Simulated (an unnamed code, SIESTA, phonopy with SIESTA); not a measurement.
**NaCl (Fm-3m): what a setting does to phonons from forces**

Aim: how the phonons of NaCl (Fm-3m) from displaced cells move with one setting, and at what cost.

Calculated with the unnamed code; DFT PBEsol, scalar-relativistic, plane waves, PAW (first level).

The database entry behind the starting cell differs from later determinations by our own check (an axis about 0.4 % short against later determinations), so it need not match the best structure at ambient conditions.

### 1. Set-up

It takes space group Fm-3m (No. 225, cubic). Conventional cell: a = 5.620 Å, b = 5.620 Å, c = 5.620 Å, α = 90.00°, β = 90.00°, γ = 90.00°. Na has 6 Cl at 2.81 Å nearest. Cl has 6 Na at 2.81 Å nearest. Farther neighbours and most contacts between anions are not listed.

Coordinates:

```cif
data_structure
_symmetry_space_group_name_H-M 'Fm-3m'
_symmetry_Int_Tables_number 225
_cell_length_a 5.6200
_cell_length_b 5.6200
_cell_length_c 5.6200
_cell_angle_alpha 90.000
_cell_angle_beta 90.000
_cell_angle_gamma 90.000
_cell_volume 177.50
loop_
_atom_site_label
_atom_site_type_symbol
_atom_site_symmetry_multiplicity
_atom_site_Wyckoff_symbol
_atom_site_fract_x
_atom_site_fract_y
_atom_site_fract_z
_atom_site_occupancy
Na1 Na 4 a 0.00000 0.00000 0.00000 1
Cl1 Cl 4 b 0.00000 0.50000 0.00000 1
```

### 2. A first look

A cheap run with smearing and empty bands tells whether the crystal has a gap, which sets the smearing width and the k meshes later on.

input.yaml

```yaml
crystal:
  lattice:
    - [-2.81, 0.0, 2.81]
    - [0.0, 2.81, 2.81]
    - [-2.81, 2.81, 0.0]
  atoms:
    - { symbol: Na, position: [0.0, 0.0, 0.0] }
    - { symbol: Cl, position: [0.5, 0.5, 0.5] }
kpoints:
  mp_grid: { grid: [6, 6, 6] }
hamiltonian:
  xc: pbesol
scf:
  occupations: { method: gaussian, width: 0.1 }
output:
  forces: true
  stress: true
  eigenvalues: true
```

Run with:

```bash
$ dft run input.yaml --threads 2 --pin off --max-ram 5120MiB --backend cpu --events-out ev --progress --plain --runs-dir out
```

Numbers of over 12 decimals in the logs are rounded to 6 here.

The log of the run:

```text
Engine: dft, x86_64-unknown-linux-gnu
Pseudopotentials: kind: paw
Pseudopotential: Na, paw, valence charge 9, recommended cutoff 420 eV (normal), Na.paw
Pseudopotential: Cl, paw, valence charge 7, recommended cutoff 420 eV (normal), Cl.paw
Functional definition: PBEsol
  exchange = pbesol_x
  correlation = pbesol_c
Crystal: 2 atoms, lattice volume = 44.376 Å³
Basis set: ecut = 420 eV, 893 PW (Γ), exchange–correlation on 54×54×54 points (8 copies of the dense FFT grid, shifted against one another)
Bands: 12, of which v1, the nominal top of the filled ones, is band 8 counted from 1 (7 counted from 0)
Symmetry: 48 space group operations
Space group: Fm-3m (ITA 225), of the structure as read, at distance tolerance 3.5e-5 Å
k-points: 16 of 216
Non-local potential: Na, projectors of the file, l = 0: 3, l = 1: 2, l = 2: 1
Non-local potential: Cl, projectors of the file, l = 0: 2, l = 1: 2, l = 2: 2
[...]
E_ewald      = -939.485157
  E_core_change = 0.133126  (= ΣΔE_core)
  E_smearing   = -0.000000  (= −TS)
  E_closure    = -0.000000  (closes the sum)
  Σ components = -2540.286310   (vs F -2540.286310, Δ=0.00e0)
--- Forces (eV/Å), atoms counted from 1 ---
  atom   1  Na     0.00000000     0.00000000     0.00000000
  atom   2  Cl    -0.00000000    -0.00000000    -0.00000000
  max |Σ_I F_I| component: 4.46e-30 eV/Å
--- Stress (GPa, compression-positive) ---
       -0.241818      -0.000000       0.000000
       -0.000000      -0.241818      -0.000000
        0.000000       0.000000      -0.241818
  P = ⅓ Tr σ = -0.2418 GPa (-2.418 kbar)
--- Band table (eV; the first three rows and the last of 16) ---
  k-point 0: bands = [... 4 lower, -11.5362, 1.1292, 1.1292, 1.1292, 6.1038, 12.0356, 12.0356, 12.0356]
  k-point 1: bands = [... 4 lower, -11.4518, 0.5004, 1.0571, 1.0571, 6.9329, 11.2531, 12.3214, 12.3214]
  k-point 2: bands = [... 4 lower, -11.2753, -0.4637, 0.9198, 0.9198, 8.0240, 11.0895, 12.1491, 12.1491]
  k-point 15: bands = [... 4 lower, -11.1200, -0.3679, 0.1793, 0.3861, 9.4344, 9.8170, 11.4826, 13.0727]
[key lines of the parts left out:]
SCF converged after 6 iterations
Free energy (F): -2540.286310 eV
Fermi energy:    3.617598 eV
```

The job ended after 1.9 s (2 threads of AMD EPYC 7R13 (Zen 3), shared host; peak memory 0.33 GiB; 2 s of CPU time).

Worked out from the results:

| Quantity | Value |
| --- | --- |
| pressure | -0.2418 GPa |
| gap on the k-mesh | 4.975 eV |
| volume per atom | 22.19 Å³ |

A gap of 5.0 eV opens on this mesh, so the crystal is taken as an insulator; the start stands at -0.24 GPa.

### 3. Relaxation

Harmonic phonons need atoms free of forces, and the cell at zero pressure is wanted, so the reference level first brings cell and atoms to rest.

input.yaml, the sections that differ from step 2:

```yaml
scf:
  occupations: { method: gaussian, width: 0.02 }
relax:
  adjacent_minimum: "off"
  f_tol: 0.005
  max_steps: 80
  cell: { stress_tol: 0.05 }
# crystal, kpoints, hamiltonian, output: as in step 2
```

The log of the run:

```text
[...]
Crystal: 2 atoms, lattice volume = 44.376 Å³
Basis set: ecut = 420 eV, 893 PW (Γ), exchange–correlation on 54×54×54 points (8 copies of the dense FFT grid, shifted against one another)
Bands: 12, of which v1, the nominal top of the filled ones, is band 8 counted from 1 (7 counted from 0)
Symmetry: 48 space group operations
[...]
k-points: 16 of 216
[...]
SCF iter   1: F=—  HF=-2540.289119 eV  |F-HF|=—  |Δ(HF+E_count)|=         —  Δρ=2.80e-3  dr2=3.68e-3  ethr=1.77e-3  ⟨swp⟩=6.0  Hψ=1127  notcnv=0
[...]
SCF iter   6: F=-2540.286310 eV  HF=-2540.286310 eV  |F-HF|=1.33e-8  |Δ(HF+E_count)|=   1.10e-7  Δρ=6.17e-6  dr2=3.11e-8  ethr=6.25e-10  ⟨swp⟩=5.0  Hψ=850  notcnv=0
SCF 1 converged in 6 iterations: F = -2540.286310 eV  dr2 = 3.11e-8
[...]
relax step   1: F+E_penalty+E_count = -2540.28630951 eV  Δ(F+E_penalty+E_count) = +0.000e0 eV  max|allowed force component| = 6.299e-30 eV/Å  Δτ_max = 0.0000 Å  P = -0.242 GPa  Ω = 44.376 Å³  (6 SCF iters, dr2 threshold 1.00e-7 eV, accepted)
[...]
relax step   2: F+E_penalty+E_count = -2540.28659768 eV  Δ(F+E_penalty+E_count) = -2.882e-4 eV  max|allowed force component| = 4.651e-30 eV/Å  Δτ_max = 0.0000 Å  P = -0.084 GPa  Ω = 44.098 Å³  energy of the carried Pulay correction = +3.881e-6 eV  (4 SCF iters, dr2 threshold 1.46e-7 eV, accepted)
[...]
relax step   4: F+E_penalty+E_count = -2540.28663201 eV  Δ(F+E_penalty+E_count) = +5.915e-6 eV  max|allowed force component| = 3.920e-30 eV/Å  Δτ_max = 0.0000 Å  P = +0.002 GPa  Ω = 43.950 Å³  stress off target by 2.04e-3 GPa  SCF on the basis re-selected at this cell (its energy is not comparable with the rows above)  (6 SCF iters)
basis re-selected at this cell: Δ(F+E_penalty+E_count) = +5.915e-6 eV, ΔP = +0.000 GPa vs the last step (what re-selecting the basis moved, of the pressure what is left beyond the Pulay correction that the steps carried, after the strain that the cell walked since its last selection, with what the two solves' SCF thresholds leave and, on support functions, any second-order correction that the steps lacked; it is no m [...]
SCF converged after 6 iterations
Free energy (F): -2540.286632 eV
[...]
Internal energy: -2540.286632 eV  (E = F + TS)
E sigma→0 (E₀):  -2540.286632 eV
Fermi energy:    3.708936 eV
[...]
--- Stress (GPa, compression-positive) ---
        0.002039       0.000000      -0.000000
       -0.000000       0.002039      -0.000000
       -0.000000      -0.000000       0.002039
  P = ⅓ Tr σ = 0.0020 GPa (0.020 kbar)
--- Band table (eV; the first three rows and the last of 16) ---
  k-point 0: bands = [... 4 lower, -11.4845, 1.2035, 1.2035, 1.2035, 6.2142, 12.1177, 12.1177, 12.1177]
  k-point 1: bands = [... 4 lower, -11.3977, 0.5654, 1.1299, 1.1299, 7.0489, 11.3389, 12.4081, 12.4081]
  k-point 2: bands = [... 4 lower, -11.2160, -0.4133, 0.9899, 0.9899, 8.1281, 11.2087, 12.2433, 12.2433]
  k-point 15: bands = [... 4 lower, -11.0568, -0.3170, 0.2382, 0.4482, 9.5423, 9.8979, 11.6007, 13.1982]
--- Relaxed structure (3 steps of the walk, 3 accepted, 1 SCFs on fresh bases) ---
  F+E_penalty+E_count = -2540.28663201 eV   max|allowed force component| = 3.920e-30 eV/Å   (the final SCF, on the basis selected at the relaxed cell)
  cell:  # Å, volume = 43.9499 Å³
    - [-2.800975, 0, 2.800975]
    - [0, 2.800975, 2.800975]
    - [-2.800975, 2.800975, 0]
  atoms:
    - { symbol: Na, position: [0, 0, 0] }
    - { symbol: Cl, position: [0.5, 0.5, 0.5] }
```

The job ended after 1.8 s (2 threads; peak memory 0.34 GiB).

Step by step:

| step | energy less that of the first step (eV) | largest force component (eV/Å) | pressure (GPa) | volume (Å³) |
| --- | --- | --- | --- | --- |
| 1 | 0.0000 | 0.0000 | -0.24 | 44.38 |
| 2 | -0.0003 | 0.0000 | -0.08 | 44.10 |
| 3 | -0.0003 | 0.0000 | 0.00 | 43.95 |
| 4* | -0.0003 | 0.0000 | 0.00 | 43.95 |

Relaxation steps marked * repeat the geometry before them on a plane-wave basis chosen anew for their cell, so energy and pressure can jump there.

The run keeps the 48 symmetry operations that it works with, so distortions that break them were not tested.

| conventional cell, symmetrised | before | after | change |
| --- | --- | --- | --- |
| a (Å) | 5.620 | 5.602 | -0.3 % |
| b (Å) | 5.620 | 5.602 | -0.3 % |
| c (Å) | 5.620 | 5.602 | -0.3 % |
| volume (Å³/atom) | 22.19 | 21.97 | -1.0 % |

Final coordinates:

```xyz
2
Lattice="-2.8010 0.0000 2.8010 0.0000 2.8010 2.8010 -2.8010 2.8010 0.0000" Properties=species:S:1:pos:R:3 pbc="T T T"
Na    0.0000    0.0000    0.0000
Cl   -2.8010    2.8010    2.8010
```

Worked out from the results:

```
pressure          : 0.002039 GPa
gap on the k-mesh : 5.011 eV
volume per atom   : 21.97 Å³
```

### 4. Tight relaxation

Linear response wants forces and stress near zero, so the relaxation is tightened. Mesh or smearing change with it, which can move the cell a little.

input.yaml

```yaml
crystal:
  lattice:
    - [-2.8009752048, 0.0, 2.8009752048]
    - [0.0, 2.8009752048, 2.8009752048]
    - [-2.8009752048, 2.8009752048, 0.0]
  atoms:
    - { symbol: Na, position: [0.0, 0.0, 0.0] }
    - { symbol: Cl, position: [0.5, 0.5, 0.5] }
kpoints:
  mp_grid: { grid: [8, 8, 8] }
hamiltonian:
  xc: pbesol
scf:
  occupations: { method: fixed }
output:
  forces: true
  stress: true
  eigenvalues: true
relax:
  adjacent_minimum: "off"
  f_tol: 0.001
  max_steps: 60
  cell: { stress_tol: 0.01 }
```

The log of the run:

```text
[...]
Crystal: 2 atoms, lattice volume = 43.950 Å³
Basis set: ecut = 420 eV, 869 PW (Γ), exchange–correlation on 54×54×54 points (8 copies of the dense FFT grid, shifted against one another)
Bands: 12, of which v1, the nominal top of the filled ones, is band 8 counted from 1 (7 counted from 0)
Symmetry: 48 space group operations
[...]
k-points: 29 of 512
[...]
SCF iter   1: F=—  HF=-2540.289514 eV  |F-HF|=—  |Δ(HF+E_count)|=         —  Δρ=2.86e-3  dr2=3.86e-3  ethr=1.77e-3  ⟨swp⟩=4.9  Hψ=1763  notcnv=0  defer=45
[...]
SCF iter   7: F=-2540.286662 eV  HF=-2540.286662 eV  |F-HF|=1.99e-9  |Δ(HF+E_count)|=   2.20e-8  Δρ=2.15e-6  dr2=3.75e-9  ethr=6.25e-10  ⟨swp⟩=6.0  Hψ=1477  notcnv=0
SCF 1 converged in 7 iterations: F = -2540.286662 eV  dr2 = 3.75e-9
[...]
relax step   1: F+E_penalty+E_count = -2540.28666153 eV  Δ(F+E_penalty+E_count) = +0.000e0 eV  max|allowed force component| = 3.136e-29 eV/Å  Δτ_max = 0.0000 Å  P = +0.002 GPa  Ω = 43.950 Å³  (7 SCF iters, dr2 threshold 1.00e-7 eV, accepted)
[...]
SCF 2 converged in 7 iterations: F = -2540.286662 eV  dr2 = 5.60e-13
relax step   2: F+E_penalty+E_count = -2540.28666153 eV  Δ(F+E_penalty+E_count) = -6.712e-10 eV  max|allowed force component| = 2.820e-29 eV/Å  Δτ_max = 0.0000 Å  P = +0.001 GPa  Ω = 43.950 Å³  stress off target by 1.46e-3 GPa  SCF on the basis re-selected at this cell (its energy is not comparable with the rows above)  (7 SCF iters)
basis re-selected at this cell: Δ(F+E_penalty+E_count) = -6.712e-10 eV, ΔP = -0.000 GPa vs the last step (what re-selecting the basis moved, of the pressure what is left beyond the Pulay correction that the steps carried, after the strain that the cell walked since its last selection, with what the two solves' SCF thresholds leave and, on support functions, any second-order correction that the steps lacked; it is no  [...]
SCF converged after 7 iterations
Free energy (F): -2540.286662 eV
[...]
Internal energy: -2540.286662 eV  (E = F + TS)
E sigma→0 (E₀):  -2540.286662 eV
Fermi energy:    1.203481 eV
[...]
--- Stress (GPa, compression-positive) ---
        0.001456      -0.000000       0.000000
       -0.000000       0.001456       0.000000
        0.000000       0.000000       0.001456
  P = ⅓ Tr σ = 0.0015 GPa (0.015 kbar)
--- Band table (eV; the first three rows and the last of 29) ---
  k-point 0: bands = [... 4 lower, -11.4846, 1.2035, 1.2035, 1.2035, 6.2142, 12.1177, 12.1177, 12.1177]
  k-point 1: bands = [... 4 lower, -11.4340, 0.8109, 1.1600, 1.1600, 6.7262, 11.5801, 12.3139, 12.3139]
  k-point 2: bands = [... 4 lower, -11.3083, 0.0429, 1.0587, 1.0587, 7.7004, 11.0611, 12.4221, 12.4221]
  k-point 28: bands = [... 4 lower, -11.0522, -0.0553, -0.0553, 0.4077, 9.9991, 10.7471, 10.7471, 12.4767]
--- Relaxed structure (1 steps of the walk, 1 accepted, 1 SCFs on fresh bases) ---
[...]
cell:  # Å, volume = 43.9499 Å³
    - [-2.8009752048, 0.0, 2.8009752048]
    - [0.0, 2.8009752048, 2.8009752048]
    - [-2.8009752048, 2.8009752048, 0.0]
  atoms:
    - { symbol: Na, position: [0.0, 0.0, 0.0] }
    - { symbol: Cl, position: [0.500000, 0.500000, 0.500000] }
```

It took 1.5 s on 2 threads; peak memory 0.33 GiB; 2.5 s of CPU time.

Little changed from the start: no atom moved by 0.005 Å and no cell edge by 0.1 %.

Numbers from this step:

```yaml
pressure: 0.001456 GPa
```

The pressure is down to 0.001 GPa, small enough for phonons.

### 5. Linear response in the unnamed code

Linear response needs no supercell and no finite shift, so it serves as the reference. The response to a field is asked too, for the Born charges and infrared strengths.

input.yaml, the sections that differ from step 4:

```yaml
output:
  eigenvalues: true
phonons:
  method: dfpt
  dielectric: true
  rigid_motions: translations
# crystal, kpoints, hamiltonian, scf: as in step 4
# relax: removed
```

The log of the run:

```text
[...]
Crystal: 2 atoms, lattice volume = 43.950 Å³
Basis set: ecut = 420 eV, 869 PW (Γ), exchange–correlation on 54×54×54 points (8 copies of the dense FFT grid, shifted against one another)
Bands: 12, of which v1, the nominal top of the filled ones, is band 8 counted from 1 (7 counted from 0)
Symmetry: 48 space group operations
k-points: 59 of 512 (irreducible under 8 space group operations, time reversal used)
[...]
SCF iter   1: F=—  HF=-2540.289550 eV  |F-HF|=—  |Δ(HF+E_count)|=         —  Δρ=2.85e-3  dr2=3.85e-3  ethr=1.77e-3  ⟨swp⟩=4.9  Hψ=3591  notcnv=0  defer=98
[...]
SCF iter   8: F=-2540.286662 eV  HF=-2540.286662 eV  |F-HF|=5.78e-11  |Δ(HF+E_count)|=   1.42e-9  Δρ=3.39e-7  dr2=9.03e-11  ethr=1.00e-12  ⟨swp⟩=6.0  Hψ=4268  notcnv=0
SCF 1 converged in 8 iterations: F = -2540.286662 eV  dr2 = 9.03e-11
[...]
DFPT response loops at Γ: preconditioner auto → none (the input reference at scf.mixing.eps_inf says where Resta's filter doesn't serve); β = 0.50; Broyden in place of MSR1
SCF converged after 8 iterations
Free energy (F): -2540.286662 eV
[...]
Internal energy: -2540.286662 eV  (E = F + TS)
E sigma→0 (E₀):  -2540.286662 eV
Fermi energy:    1.203493 eV
[...]
--- Band table (eV; the first three rows and the last of 59) ---
  k-point 0: bands = [... 4 lower, -11.4846, 1.2035, 1.2035, 1.2035, 6.2142, 12.1177, 12.1177, 12.1177]
  k-point 1: bands = [... 4 lower, -11.4340, 0.8109, 1.1601, 1.1601, 6.7262, 11.5801, 12.3139, 12.3139]
  k-point 2: bands = [... 4 lower, -11.3083, 0.0429, 1.0587, 1.0587, 7.7004, 11.0611, 12.4221, 12.4221]
  k-point 58: bands = [... 4 lower, -11.0710, -0.5542, 0.5741, 0.5741, 8.6713, 9.0376, 12.4752, 16.0051]
--- Phonons (Γ-DFPT): 2 representative perturbations + reference, on 59 of 512 k-points (Σ response iterations 6) ---
  k mesh reduced under 8 symmetry operations, with k and −k counted as one. Each operation leaves every solved perturbation unchanged. A smaller set is not considered because the run solves the response to a homogeneous field
  ASR residual: 3.807e-4 → 0.000e0 eV/Å²; symmetrization residual: 3.451e-6 eV/Å²
  ASR residual per site (eV/Å²): 1.11e-5 3.81e-4
  Γ frequencies (cm⁻¹): 0.00 0.00 0.00 166.37 166.37 166.37
  ε∞ (high-frequency dielectric tensor):
        2.566207     0.000000     0.000000
        0.000000     2.566207     0.000000
        0.000000    -0.000000     2.566207
  ε⁰ (static dielectric tensor: ions relaxed, cell fixed):
        6.023560    -0.000000     0.000000
       -0.000000     6.023560     0.000000
       -0.000000    -0.000000     6.023560
  ε⁰ − ε∞ (ionic part):
        3.457353    -0.000000    -0.000000
       -0.000000     3.457353     0.000000
       -0.000000     0.000000     3.457353
  softest optical mode at Γ: 166.37 cm⁻¹; the repairs (sum rule, projections) moved no ω² at Γ by more than (1.78 cm⁻¹)²
  Born effective charges Z* (e; rows j = field, columns β = displacement):
    site 0:
         1.09181   -0.00000   -0.00000
         0.00000    1.09181    0.00000
         0.00000    0.00000    1.09181
    site 1:
        -1.09181    0.00000    0.00000
        -0.00000   -1.09181    0.00000
        -0.00000    0.00000   -1.09181
  Z* charge neutrality: 1.901e-5 e pre-enforcement
  k-mesh period / interband length: 31.7 Å / 1.31 Å = 24.15 at k = (0.0000, 0.0000, 0.0000), direct gap 5.011 eV — 14 or more, which is no proof of convergence
  optical modes at Γ without the LO–TO term, one row a degenerate level:
      ω (cm⁻¹)  modes    IR ((D/Å)²/amu)
        166.37      3             5.9161
  optical modes at Γ + LO–TO along q̂ = [1.0000, 0.0000, 0.0000]:
      ω (cm⁻¹)  modes    IR ((D/Å)²/amu)
        166.37      2             3.9440
        254.90      1             1.9720
  optical modes at Γ + LO–TO along q̂ = [0.0000, 1.0000, 0.0000]:
      ω (cm⁻¹)  modes    IR ((D/Å)²/amu)
        166.37      2             3.9440
        254.90      1             1.9720
  optical modes at Γ + LO–TO along q̂ = [0.0000, 0.0000, 1.0000]:
      ω (cm⁻¹)  modes    IR ((D/Å)²/amu)
        166.37      2             3.9440
        254.90      1             1.9720
```

Run time: 6.7 s. Hardware: 2 threads; peak memory 0.44 GiB.

Numbers from this step:

- sum-rule residual before enforcement: 3.81e-4 eV/Å²
- miss of the charge sum rule: 1.90e-5 e
- highest optical zone-centre mode (no LO-TO term): 166.4 cm⁻¹
- lowest optical zone-centre mode: 166.4 cm⁻¹
- mean high-frequency dielectric constant: 2.566
- largest Born charge in size (third of the trace): 1.092 e
- mean static dielectric constant: 6.024
- highest mode moved by the LO-TO term: 254.9 cm⁻¹

No LO-TO term; unit eigenvectors of the mass-weighted matrix. Modes at Γ, with each element's share of the kinetic energy:

| mode | frequency (cm⁻¹) | symmetry | Na % | Cl % |
| --- | --- | --- | --- | --- |
| 1 | 0.0 | T1u | 39 | 61 |
| 2 | 0.0 | T1u | 39 | 61 |
| 3 | 0.0 | T1u | 39 | 61 |
| 4 | 166.4 | T1u | 61 | 39 |
| 5 | 166.4 | T1u | 61 | 39 |
| 6 | 166.4 | T1u | 61 | 39 |

Displacements in mode 6 (166.4 cm⁻¹), the largest set to 1:
```
Na1  0.00  0.00  1.00
Cl2  0.00  0.00 -0.65
```

Transverse modes. Lines of the infrared spectrum (strongest = 100):

| position (cm⁻¹) | label | IR intensity ((D/Å)²/amu), degenerate modes summed, relative |
| --- | --- | --- |
| 166 | T1u | 100 |

The lowest optical mode at Γ lies at 166 cm⁻¹.

(Part 1 of 3 ends here.)

[Host names and launcher messages were left out of these logs when they were recorded.]

[Logs are printed without paths, hosts, clocks, repeated set-up lines and the standing remarks that a program may print on its own settings, such as how far it seeks lower states.]

[Hosts, paths, dates, database ids (printed as entryN), source tags and the programs' standing remarks are cut or masked in the printed files.]
